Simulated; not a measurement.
## Th2TeN2: band edges against volume

Aim: follow the gap, extrema and masses of Th2TeN2 with volume.

Calculated with an electronic-structure code; DFT PBEsol, scalar-relativistic, plane waves, PAW.

### Step 1. Starting point

Symmetry: I4/mmm, No. 139, tetragonal system. The conventional cell has a = 4.094 Å, b = 4.094 Å, c = 13.014 Å, α = 90.00°, β = 90.00°, γ = 90.00°. Nearest to Th lie 4 N at 2.38 Å and 5 Te at 3.54 to 4.48 Å and 9 Th at 3.79 to 4.09 Å. Nearest to Te lie 10 Th at 3.54 to 4.48 Å. N has 4 Th at 2.38 Å nearest. Farther neighbours and most contacts between anions are not listed.

### Step 2. Run at the given cell

The cell keeps its given size, so that the results do not carry the functional's error in volume. The ions relax in it.

File input.yaml:

```yaml
crystal:
  lattice:
    - [-2.04695, 2.04695, 6.507]
    - [2.04695, -2.04695, 6.507]
    - [2.04695, 2.04695, -6.507]
  atoms:
    - { symbol: Th, position: [0.344, 0.344, 0.0] }
    - { symbol: Th, position: [0.656, 0.656, 0.0] }
    - { symbol: Te, position: [0.0, 0.0, 0.0] }
    - { symbol: "N", position: [0.25, 0.75, 0.5] }
    - { symbol: "N", position: [0.75, 0.25, 0.5] }
kpoints:
  mp_grid: { grid: [10, 10, 10] }
hamiltonian:
  xc: pbesol
scf:
  occupations: { method: gaussian, width: 0.02 }
output:
  forces: true
  stress: true
  eigenvalues: true
  populations: true
relax:
  adjacent_minimum: "off"
  f_tol: 0.001
  max_steps: 60
```

Started as:

```
dft run input.yaml --threads 4 --pin off --max-ram 9216MiB --backend cpu --events-out ev --progress --plain --runs-dir out
```

Numbers of over 12 decimals in the logs are rounded to 6 here.

Log:

```text
Warning: output.stress: scf.convergence.dr2_threshold = 1e-9 eV (the default of a walk held to its f_tol) is looser than the 5e-10 eV advised for a printed stress (1e-10 eV for each atom of the cell: 5). What an SCF threshold leaves in a stress goes as its square root, and in the free energy as the threshold itself, and one threshold admits the most on a small cell: [figures from the program's tests cut] Every solve  [...]
basis.fft_grid_basis auto: the FFT boxes are laid along the combinations [[1, 0, 1], [0, 1, 1], [0, 0, 1]] of the cell's own vectors, 4.094, 4.094 and 7.122 Å long. The dense box has 30×30×48 points. Along the cell's own vectors, as sized, it would have 48×48×48, 2.56 times as many. Of the 16 symmetry operations that the crystal satisfies within crystal.symmetry.tolerance (time reversal apart; of a slab, those that k [...]
Th: projections on atomic orbitals take those of the free atom [Xe 4f14 5d10] 5f0 6s2 6p6 6d2 7s2, of charge +0.00 (hamiltonian.pseudopotentials.projection_atoms); the dataset's partial waves leave at most 9.8e-5 of an orbital's norm unspanned inside its sphere
Engine: dft, aarch64-unknown-linux-gnu
Pseudopotentials: kind: paw
Pseudopotential: Th, paw, valence charge 12, recommended cutoff 420 eV (normal), Th.paw
Pseudopotential: Te, paw, valence charge 16, recommended cutoff 420 eV (normal), Te.paw
Pseudopotential: N, paw, valence charge 5, recommended cutoff 420 eV (normal), N.paw
Functional definition: PBEsol
  exchange = pbesol_x
  correlation = pbesol_c
Crystal: 5 atoms, lattice volume = 109.057 Å³
Basis set: ecut = 420 eV, 2137 PW (Γ), FFT grids on a1+a3, a2+a3, a3, exchange–correlation on 60×60×96 points (8 copies of the dense FFT grid, shifted against one another)
Bands: 30, of which v1, the nominal top of the filled ones, is band 25 counted from 1 (24 counted from 0)
Symmetry: 16 space group operations
Space group: I4/mmm (ITA 139), of the structure as read, at distance tolerance 4.8e-5 Å
k-points: 102 of 1000
Non-local potential: Th, projectors of the file, l = 0: 3, l = 1: 2, l = 2: 2, l = 3: 3
Non-local potential: Te, projectors of the file, l = 0: 2, l = 1: 2, l = 2: 2, l = 3: 2
Non-local potential: N, projectors of the file, l = 0: 2, l = 1: 2, l = 2: 1
PAW form: soft (Blöchl's): semilocal exchange-correlation on the pseudo side does not see the compensation charge
PAW frozen core: Th, regenerated for the run's functional, and the local potential with it (the file was generated under x = pbe(κ = 0.804, μ = 0.219515), c = pbe(β = 0.066725))
PAW frozen core: Te, regenerated for the run's functional, and the local potential with it (the file was generated under x = pbe(κ = 0.804, μ = 0.219515), c = pbe(β = 0.066725))
PAW frozen core: N, regenerated for the run's functional, and the local potential with it (the file was generated under x = pbe(κ = 0.804, μ = 0.219515), c = pbe(β = 0.066725))
PAW one-centre angular grid: Th, 590 points (default); XC on 64 Gauss nodes
PAW one-centre angular grid: Te, 590 points (default); XC on 64 Gauss nodes
PAW one-centre angular grid: N, 110 points (default); XC on 64 Gauss nodes
Initial density: superposition of atomic densities (neutral atoms: chi_scale 0, normalization atom), corrected by the library's trained network
Initial wavefunctions: pseudopotential atomic-orbital guess
Functional: x = pbesol(κ = 0.804, μ = 0.123457), c = pbesol(β = 0.046)
SCF iter   1: F=—  HF=-33779.859743 eV  |F-HF|=—  |Δ(HF+E_count)|=         —  Δρ=1.05e-2  dr2=1.36e-1  ethr=1.77e-3  ⟨swp⟩=7.4  Hψ=14740  notcnv=0
preconditioner: auto → Resta (q_TF=auto, 2.396 Å⁻¹)  ε∞=4.8  [insulator: Δε(μ)=1.085 eV  Ē_g=10.980 eV  σ=0.020 eV  W_gap=1.00  n_scr=32 (ndim 8)  ℏωp=21.3 eV  f_vac=0.000  D(μ)=0.00/eV (n_scr^D=0)  ε∞_Penn≈4.8]
SCF iter   2: F=—  HF=-33779.837513 eV  |F-HF|=—  |Δ(HF+E_count)|=   2.22e-2  Δρ=3.95e-3  dr2=1.73e-2  ethr=2.71e-4  ⟨swp⟩=3.2  Hψ=5830  notcnv=0  defer=102
SCF iter   3: F=—  HF=-33779.835540 eV  |F-HF|=—  |Δ(HF+E_count)|=   1.97e-3  Δρ=1.74e-3  dr2=2.29e-3  ethr=3.46e-5  ⟨swp⟩=3.0  Hψ=4813  notcnv=0  defer=102
SCF iter   4: F=—  HF=-33779.836163 eV  |F-HF|=—  |Δ(HF+E_count)|=   6.23e-4  Δρ=2.46e-4  dr2=6.37e-5  ethr=4.59e-6  ⟨swp⟩=2.1  Hψ=4570  notcnv=0  defer=102
SCF iter   5: F=—  HF=-33779.836197 eV  |F-HF|=—  |Δ(HF+E_count)|=   3.36e-5  Δρ=5.16e-5  dr2=3.13e-6  ethr=1.27e-7  ⟨swp⟩=2.2  Hψ=4888  notcnv=0  defer=102
SCF iter   6: F=—  HF=-33779.836198 eV  |F-HF|=—  |Δ(HF+E_count)|=   1.25e-6  Δρ=9.45e-6  dr2=1.02e-7  ethr=6.25e-9  ⟨swp⟩=2.2  Hψ=4492  notcnv=0  defer=102
SCF iter   7: F=-33779.836198 eV  HF=-33779.836198 eV  |F-HF|=8.22e-10  |Δ(HF+E_count)|=   4.12e-8  Δρ=1.66e-6  dr2=2.96e-9  ethr=2.00e-10  ⟨swp⟩=12.7  Hψ=14553  notcnv=0
SCF 1 converged in 7 iterations: F = -33779.836198 eV  dr2 = 2.96e-9
  greatest PAW one-centre occupation: 0.998 electrons in one spin orbital (limit 2), on the Te atom at site 2 (counted from 0), in its partial waves of l = 2
relax step   1: F+E_penalty+E_count = -33779.83619784 eV  Δ(F+E_penalty+E_count) = +0.000e0 eV  max|allowed force component| = 2.433e0 eV/Å  Δτ_max = 0.0000 Å  (7 SCF iters, dr2 threshold 1.00e-7 eV, accepted)
Initial density: handed on by an earlier stage of this run
Initial wavefunctions: those handed on with the density
iter 1 solved again at ethr=1.04e-3 eV; its pass at ethr=3.10e-3 eV (dr2=5.22e-1 eV) is discarded
SCF iter   1: F=—  HF=-33779.893056 eV  |F-HF|=—  |Δ(HF+E_count)|=         —  Δρ=2.23e-2  dr2=5.27e-1  ethr=1.04e-3  ⟨swp⟩=1.2  Hψ=19427  notcnv=0  defer=57
preconditioner: auto → Resta (q_TF=auto, 2.396 Å⁻¹)  ε∞=4.4  [insulator: Δε(μ)=1.592 eV  Ē_g=11.513 eV  σ=0.020 eV  W_gap=1.00  n_scr=32 (ndim 8)  ℏωp=21.3 eV  f_vac=0.000  D(μ)=0.00/eV (n_scr^D=0)  ε∞_Penn≈4.4]
SCF iter   2: F=—  HF=-33779.793361 eV  |F-HF|=—  |Δ(HF+E_count)|=   9.97e-2  Δρ=8.27e-3  dr2=4.94e-2  ethr=1.04e-3  ⟨swp⟩=3.0  Hψ=4781  notcnv=0  defer=59
SCF iter   3: F=—  HF=-33779.784751 eV  |F-HF|=—  |Δ(HF+E_count)|=   8.61e-3  Δρ=4.24e-3  dr2=1.18e-2  ethr=9.89e-5  ⟨swp⟩=3.6  Hψ=5982  notcnv=0  defer=102
SCF iter   4: F=—  HF=-33779.784302 eV  |F-HF|=—  |Δ(HF+E_count)|=   4.50e-4  Δρ=1.87e-3  dr2=2.46e-3  ethr=2.36e-5  ⟨swp⟩=2.3  Hψ=3436  notcnv=0  defer=102
SCF iter   5: F=—  HF=-33779.784167 eV  |F-HF|=—  |Δ(HF+E_count)|=   1.35e-4  Δρ=4.12e-4  dr2=1.26e-4  ethr=4.92e-6  ⟨swp⟩=2.8  Hψ=5212  notcnv=0  defer=102
SCF iter   6: F=-33779.784170 eV  HF=-33779.784171 eV  |F-HF|=4.58e-7  |Δ(HF+E_count)|=   3.89e-6  Δρ=4.99e-5  dr2=2.22e-6  ethr=2.00e-7  ⟨swp⟩=12.1  Hψ=18228  notcnv=0
SCF 2 converged in 6 iterations: F = -33779.784170 eV  dr2 = 2.22e-6
relax step   2: F+E_penalty+E_count = -33779.78417021 eV  Δ(F+E_penalty+E_count) = +5.203e-2 eV  max|allowed force component| = 2.801e0 eV/Å  Δτ_max = 0.1950 Å  (6 SCF iters, dr2 threshold 1.00e-4 eV, rejected (line search))
SCF iter   1: F=—  HF=-33780.095061 eV  |F-HF|=—  |Δ(HF+E_count)|=         —  Δρ=1.17e-2  dr2=1.47e-1  ethr=2.77e-3  ⟨swp⟩=7.0  Hψ=11447  notcnv=0  defer=1
preconditioner: auto → Resta (q_TF=auto, 2.396 Å⁻¹)  ε∞=4.6  [insulator: Δε(μ)=1.464 eV  Ē_g=11.194 eV  σ=0.020 eV  W_gap=1.00  n_scr=32 (ndim 8)  ℏωp=21.3 eV  f_vac=0.000  D(μ)=0.00/eV (n_scr^D=0)  ε∞_Penn≈4.6]
SCF iter   2: F=—  HF=-33780.070019 eV  |F-HF|=—  |Δ(HF+E_count)|=   2.50e-2  Δρ=4.47e-3  dr2=1.48e-2  ethr=2.95e-4  ⟨swp⟩=2.5  Hψ=5573  notcnv=0  defer=101
SCF iter   3: F=—  HF=-33780.067378 eV  |F-HF|=—  |Δ(HF+E_count)|=   2.64e-3  Δρ=2.31e-3  dr2=3.29e-3  ethr=2.96e-5  ⟨swp⟩=3.2  Hψ=4960  notcnv=0  defer=102
SCF iter   4: F=—  HF=-33780.067167 eV  |F-HF|=—  |Δ(HF+E_count)|=   2.11e-4  Δρ=1.01e-3  dr2=6.66e-4  ethr=6.57e-6  ⟨swp⟩=2.1  Hψ=3361  notcnv=0  defer=102
SCF iter   5: F=—  HF=-33780.067120 eV  |F-HF|=—  |Δ(HF+E_count)|=   4.74e-5  Δρ=2.19e-4  dr2=3.15e-5  ethr=1.33e-6  ⟨swp⟩=2.4  Hψ=5027  notcnv=0  defer=102
SCF iter   6: F=—  HF=-33780.067132 eV  |F-HF|=—  |Δ(HF+E_count)|=   1.24e-5  Δρ=3.08e-5  dr2=7.64e-7  ethr=6.30e-8  ⟨swp⟩=2.9  Hψ=5457  notcnv=0  defer=102
SCF iter   7: F=-33780.067132 eV  HF=-33780.067132 eV  |F-HF|=8.62e-9  |Δ(HF+E_count)|=   7.99e-8  Δρ=4.13e-6  dr2=1.67e-8  ethr=2.00e-10  ⟨swp⟩=13.6  Hψ=16590  notcnv=0
SCF 3 converged in 7 iterations: F = -33780.067132 eV  dr2 = 1.67e-8
relax step   3: F+E_penalty+E_count = -33780.06713193 eV  Δ(F+E_penalty+E_count) = -2.309e-1 eV  max|allowed force component| = 4.177e-2 eV/Å  Δτ_max = 0.0951 Å  (7 SCF iters, dr2 threshold 1.00e-7 eV, accepted)
[...]
relax step   4: F+E_penalty+E_count = -33780.06719615 eV  Δ(F+E_penalty+E_count) = -6.422e-5 eV  max|allowed force component| = 1.705e-3 eV/Å  Δτ_max = 0.0015 Å  (5 SCF iters, dr2 threshold 1.09e-7 eV, accepted)
[...]
relax step   5: F+E_penalty+E_count = -33780.06719615 eV  Δ(F+E_penalty+E_count) = -2.838e-10 eV  max|allowed force component| = 1.692e-3 eV/Å  Δτ_max = 0.0000 Å  (3 SCF iters, accepted)
SCF iter   1: F=—  HF=-33780.067185 eV  |F-HF|=—  |Δ(HF+E_count)|=         —  Δρ=1.21e-5  dr2=1.63e-7  ethr=2.80e-9  ⟨swp⟩=3.0  Hψ=10173  notcnv=0  defer=83
preconditioner: auto → Resta (q_TF=auto, 2.396 Å⁻¹)  ε∞=4.6  [insulator: Δε(μ)=1.570 eV  Ē_g=11.251 eV  σ=0.020 eV  W_gap=1.00  n_scr=32 (ndim 8)  ℏωp=21.3 eV  f_vac=0.000  D(μ)=0.00/eV (n_scr^D=0)  ε∞_Penn≈4.6]
SCF iter   2: F=—  HF=-33780.067196 eV  |F-HF|=—  |Δ(HF+E_count)|=   1.09e-5  Δρ=4.68e-6  dr2=1.78e-8  ethr=3.26e-10  ⟨swp⟩=2.0  Hψ=5088  notcnv=0  defer=83
SCF iter   3: F=—  HF=-33780.067196 eV  |F-HF|=—  |Δ(HF+E_count)|=   3.37e-9  Δρ=2.40e-6  dr2=3.64e-9  ethr=3.55e-11  ⟨swp⟩=2.0  Hψ=4789  notcnv=0  defer=83
SCF iter   4: F=-33780.067196 eV  HF=-33780.067196 eV  |F-HF|=1.46e-11  |Δ(HF+E_count)|=  2.04e-10  Δρ=6.30e-7  dr2=2.62e-10  ethr=2.00e-12  ⟨swp⟩=8.0  Hψ=13907  notcnv=0
SCF 6 converged in 4 iterations: F = -33780.067196 eV  dr2 = 2.62e-10
relax step   6: F+E_penalty+E_count = -33780.06719623 eV  Δ(F+E_penalty+E_count) = -7.457e-8 eV  max|allowed force component| = 8.915e-4 eV/Å  Δτ_max = 0.0001 Å  (4 SCF iters, accepted)
SCF converged after 4 iterations
Free energy (F): -33780.067196 eV
Harris-Foulkes:  -33780.067196 eV  (|F-HF|=1.46e-11)
Internal energy: -33780.067196 eV  (E = F + TS)
E sigma→0 (E₀):  -33780.067196 eV
Fermi energy:    12.998369 eV
--- Per-component energies (eV) ---
  E_band       = -202.561109
  E_kinetic    = 898.056808
  E_local      = -2319.061639  (includes V_loc(G=0)·N_el)
  E_nonlocal   = 105.551601
  E_hartree    = 1121.922557
  E_xc         = -1017.411046
  E_vxc        = -615.727796  (∫ρ·V_xc dr)
  E_paw        = -28578.462705  (= ΣΔE_a)
  E_vpaw       = -515.225382  (= ΣTr[D̂ρ^β])
  E_aug_tail   = -0.000022  (compensation charges beyond the density's cutoff)
  E_ewald      = -3991.368421
  E_core_change = 0.705670  (= ΣΔE_core)
  E_smearing   = -0.000000  (= −TS)
  E_closure    = -0.000000  (closes the sum)
  Σ components = -33780.067196   (vs F -33780.067196, Δ=0.00e0)
--- Forces (eV/Å), atoms counted from 1 ---
  atom   1  Th     0.00000000     0.00000000    -0.00089146
  atom   2  Th     0.00000000     0.00000000     0.00089146
  atom   3  Te    -0.00000000     0.00000000     0.00000000
  atom   4  N     -0.00000000     0.00000000     0.00000000
  atom   5  N     -0.00000000     0.00000000     0.00000000
  max |Σ_I F_I| component: 8.67e-18 eV/Å
--- Stress (GPa, compression-positive) ---
       -2.397647       0.000000       0.000000
        0.000000      -2.397647       0.000000
        0.000000       0.000000      -1.547283
  P = ⅓ Tr σ = -2.1142 GPa (-21.142 kbar)
--- Band table (eV; the first three rows and the last of 102) ---
  k-point 0: bands = [... 21 lower, 10.2493, 11.4870, 12.2131, 12.2131, 13.7834, 14.7002, 14.8162, 14.8716, ... 1 higher]
  k-point 1: bands = [... 21 lower, 10.3684, 11.4489, 11.4893, 11.8846, 14.0534, 14.8807, 15.0788, 15.1073, ... 1 higher]
  k-point 2: bands = [... 21 lower, 10.3896, 10.5044, 11.1911, 11.5486, 14.3047, 14.9606, 15.0389, 15.1507, ... 1 higher]
  k-point 101: bands = [... 21 lower, 10.7039, 10.7039, 11.7989, 11.7989, 13.8807, 13.9125, 14.8718, 15.4560, ... 1 higher]
--- Relaxed structure (6 steps of the walk, 5 accepted, 0 SCFs on fresh bases) ---
  F+E_penalty+E_count = -33780.06719623 eV   max|allowed force component| = 8.915e-4 eV/Å
  atoms:
    - { symbol: Th, position: [0.336816, 0.336816, 0] }
    - { symbol: Th, position: [0.663184, 0.663184, 0] }
    - { symbol: Te, position: [-2.132747473154212e-19, -2.132747473154212e-19, 0] }
    - { symbol: N, position: [0.25, 0.75, 0.5] }
    - { symbol: N, position: [0.75, 0.25, 0.5] }
--- Löwdin populations: 5 sites ---
  site symbol       q [e]
     0     Th     11.3786
     1     Th     11.3786
     2     Te     16.2923
     3      N      5.4267
     4      N      5.4267
  spilling = 0.001939 (of n_electrons = 50.000000)
```

The job ended after 35 s (4 threads of Arm Neoverse V2, shared host; peak memory 0.63 GiB; 2.3 min of CPU time).

Relaxation path:

| step | energy less that of the first step (eV) | largest force component (eV/Å) |
| --- | --- | --- |
| 1 | 0.0000 | 2.4333 |
| 2 | 0.0520 | 2.8012 |
| 3 | -0.2309 | 0.0418 |
| 4 | -0.2310 | 0.0017 |
| 5 | -0.2310 | 0.0017 |
| 6 | -0.2310 | 0.0009 |

Relaxation step 2 was tried and not accepted.

The run keeps the 16 symmetry operations that it works with, so distortions that break them were not tested.

The atoms that moved most (Å):

| atom | dx | dy | dz | length |
| --- | --- | --- | --- | --- |
| Th1 | 0.000 | 0.000 | -0.093 | 0.093 |
| Th2 | 0.000 | 0.000 | 0.093 | 0.093 |

This step gave:

```yaml
free_energy: -33780.0672 eV
pressure: -2.114 GPa
energy_per_atom: -6756.0134 eV
volume_per_atom: 21.81 Å³/atom
vbm_k: 0, 0, 0
cbm_k: 0, 0, 0
gap_on_the_ground_state_mesh: 1.570 eV
direct_gap_on_the_ground_state_mesh: 1.570 eV
```

The relaxation ends 46 meV an atom lower, with a largest force component of 8.9e-4 eV/Å.

### Step 3. Curvature at the band edges

Central differences along 13 directions give the curvature at each extremum. Two step lengths are used, which the caption names.

File input.yaml:

```yaml
crystal:
  lattice:
    - [-2.04695, 2.04695, 6.507]
    - [2.04695, -2.04695, 6.507]
    - [2.04695, 2.04695, -6.507]
  atoms:
    - { symbol: Th, position: [0.3368163338, 0.3368163338, 0.0] }
    - { symbol: Th, position: [0.6631836662, 0.6631836662, 0.0] }
    - { symbol: Te, position: [0.0, 0.0, 0.0] }
    - { symbol: "N", position: [0.25, 0.75, 0.5] }
    - { symbol: "N", position: [0.75, 0.25, 0.5] }
kpoints:
  mp_grid: { grid: [10, 10, 10] }
hamiltonian:
  xc: pbesol
scf:
  occupations: { method: gaussian, width: 0.01 }
  n_extra_bands: 11
output:
  eigenvalues: true
  eigenstates:
    kpoints:
      - [0.0, 0.0, 0.0]
      - [-0.002606258, 0.002606258, 0.002606258]
      - [0.002606258, -0.002606258, 0.002606258]
      - [0.00828497, 0.00828497, -0.00828497]
      - [0.0, 0.0, 0.003685805]
      - [-0.003685805, 0.003685805, 0.0]
      - [0.004015456, 0.007701261, -0.004015456]
      - [-0.007701261, -0.004015456, 0.007701261]
      [... 204 more points cut here ...]
checkpoint:
  read: start.run
  write: ck
  compress: false
  write_wavefunctions: false
  write_every: 100000
```

Log:

```text
Warning: checkpoint.read: basis.xc_grid differs: saved 2, current 1 (points along each axis for each point of the dense box; where the key is left out runs that use forces, runs that use the stress, dielectric runs by a finite field, finite-displacement phonons, runs of phonons.displacement_patterns under a GGA or a meta-GGA, phonons by method: dfpt, dielectric runs by the response, runs on support functions, runs on [...]
[...]
Crystal: 5 atoms, lattice volume = 109.057 Å³
Basis set: ecut = 420 eV, 2137 PW (Γ), FFT grids on a1+a3, a2+a3, a3
Bands: 36, of which v1, the nominal top of the filled ones, is band 25 counted from 1 (24 counted from 0)
Symmetry: 16 space group operations
[...]
k-points: 102 of 1000
[...]
SCF iter   1: F=—  HF=-33780.067199 eV  |F-HF|=—  |Δ(HF+E_count)|=         —  Δρ=6.43e-7  dr2=2.52e-10  ethr=6.49e-8  ⟨swp⟩=4.1  Hψ=29959  notcnv=0
eigensolver tolerance schedule: the retry pair's looser diagonalisation over-reported the residual by 128645.45 of it (diagonalisation noise at an unbounded share of the residual, at the tolerance the schedule requests for it); recorded, not acted on — ethr = c·dr2/N_el stays at c = 1.0e-1
[...]
SCF iter   2: F=-33780.067199 eV  HF=-33780.067199 eV  |F-HF|=3.64e-11  |Δ(HF+E_count)|=   5.84e-9  Δρ=4.40e-7  dr2=1.54e-10  ethr=1.00e-12  ⟨swp⟩=7.7  Hψ=15488  notcnv=0
SCF 1 converged in 2 iterations: F = -33780.067199 eV  dr2 = 1.54e-10
[...]
NSCF: frozen V_eff on 212 k-points
SCF converged after 2 iterations
Free energy (F): -33780.067199 eV
[...]
Internal energy: -33780.067199 eV  (E = F + TS)
E sigma→0 (E₀):  -33780.067199 eV
Fermi energy:    12.998304 eV
[...]
--- Band table (eV; the first three rows and the last of 102) ---
  k-point 0: bands = [... 21 lower, 10.2493, 11.4870, 12.2131, 12.2131, 13.7834, 14.7002, 14.8162, 14.8716, ... 7 higher]
  k-point 1: bands = [... 21 lower, 10.3684, 11.4489, 11.4893, 11.8846, 14.0534, 14.8807, 15.0788, 15.1073, ... 7 higher]
  k-point 2: bands = [... 21 lower, 10.3896, 10.5044, 11.1911, 11.5486, 14.3047, 14.9606, 15.0389, 15.1507, ... 7 higher]
  k-point 101: bands = [... 21 lower, 10.7039, 10.7039, 11.7989, 11.7989, 13.8807, 13.9125, 14.8718, 15.4560, ... 7 higher]
```

It took 14 s on 4 threads; peak memory 0.66 GiB; 53 s of CPU time.

This step gave:

* gap: 1.570 eV
* least direct gap at the extrema: 1.570 eV

Principal masses from central differences at 0.008 and 0.03 1/Å; none where several bands meet, where no mass tensor could be fitted or where the gap at the point is too small for a parabola. Band extrema:

| band | point | k1 | k2 | k3 | valleys in the zone | degeneracy | E - E_VBM (eV) | direct gap there (eV) | m1 (m_e) | m2 (m_e) | m3 (m_e) | DOS mass of one valley (m_e) | conductivity mass (m_e) | non-parabolicity (1/eV) |
| --- | --- | --- | --- | --- | --- | --- | --- | --- | --- | --- | --- | --- | --- | --- |
| conduction | Γ | 0 | 0 | 0 | 1 | 1 | 1.57 | 1.57 | 0.416 | 0.416 | 0.736 | 0.504 | 0.487 | - |
| conduction | M | -0.5 | -0.5 | -0.5 | 1 | 1 | 1.668 | 2.082 | 0.182 | 0.182 | 6.34 | 0.594 | 0.269 | - |
| conduction | (-0.86,-0.14,0.5) | 0.1403 | -0.1403 | -0.5 | 4 | 1 | 1.676 | 2.444 | 0.523 | 1.18 | 2.62 | 1.17 | 0.956 | - |
| valence | Γ | 0 | 0 | 0 | 1 | 2 | 0 | 1.57 | - | - | - | - | - | - |

Cartesian directions of the cell. Directional masses, by row:

| band | point | branch from the edge | offset from the edge (eV) | m along 100 (m_e) | m along 010 (m_e) | m along 001 (m_e) | m along 110 (m_e) | m along 101 (m_e) | m along 011 (m_e) | m along 111 (m_e) |
| --- | --- | --- | --- | --- | --- | --- | --- | --- | --- | --- |
| conduction | Γ | 1 | 0 | 0.417 | 0.417 | 0.745 | 0.417 | 0.53 | 0.53 | 0.486 |
| conduction | M | 1 | 0 | 0.183 | 0.183 | 6.69 | 0.181 | 0.354 | 0.354 | 0.268 |
| conduction | M | 2 | 0.0318 | 0.309 | 0.309 | 0.815 | 0.315 | 0.45 | 0.45 | 0.395 |
| conduction | (-0.86,-0.14,0.5) | 1 | 0 | 0.727 | 0.727 | 2.61 | 1.18 | 1.14 | 1.14 | 1.44 |
| valence | Γ | 1 | 0 | 4.72 | 4.72 | 1.01 | 0.417 | 1.66 | 1.66 | 0.518 |
| valence | Γ | 2 | 0 | 0.13 | 0.13 | 1.01 | 0.181 | 0.23 | 0.23 | 0.25 |

The refined gap is 1.570 eV, within a few meV of the value on the ground-state mesh. Spin–orbit coupling is left out, and with these heavy atoms it can move the edges and change the masses.

[end of part 1 of 3]

[Launcher and loader lines and one remark on files are left out of these logs.]

[Logs are printed without paths, hosts, clocks, repeated set-up lines and the standing remarks that a program may print on its own settings, such as how far it seeks lower states.]

[Hosts, paths, dates, database ids (printed as entryN), source tags and the programs' standing remarks are cut or masked in the printed files.]
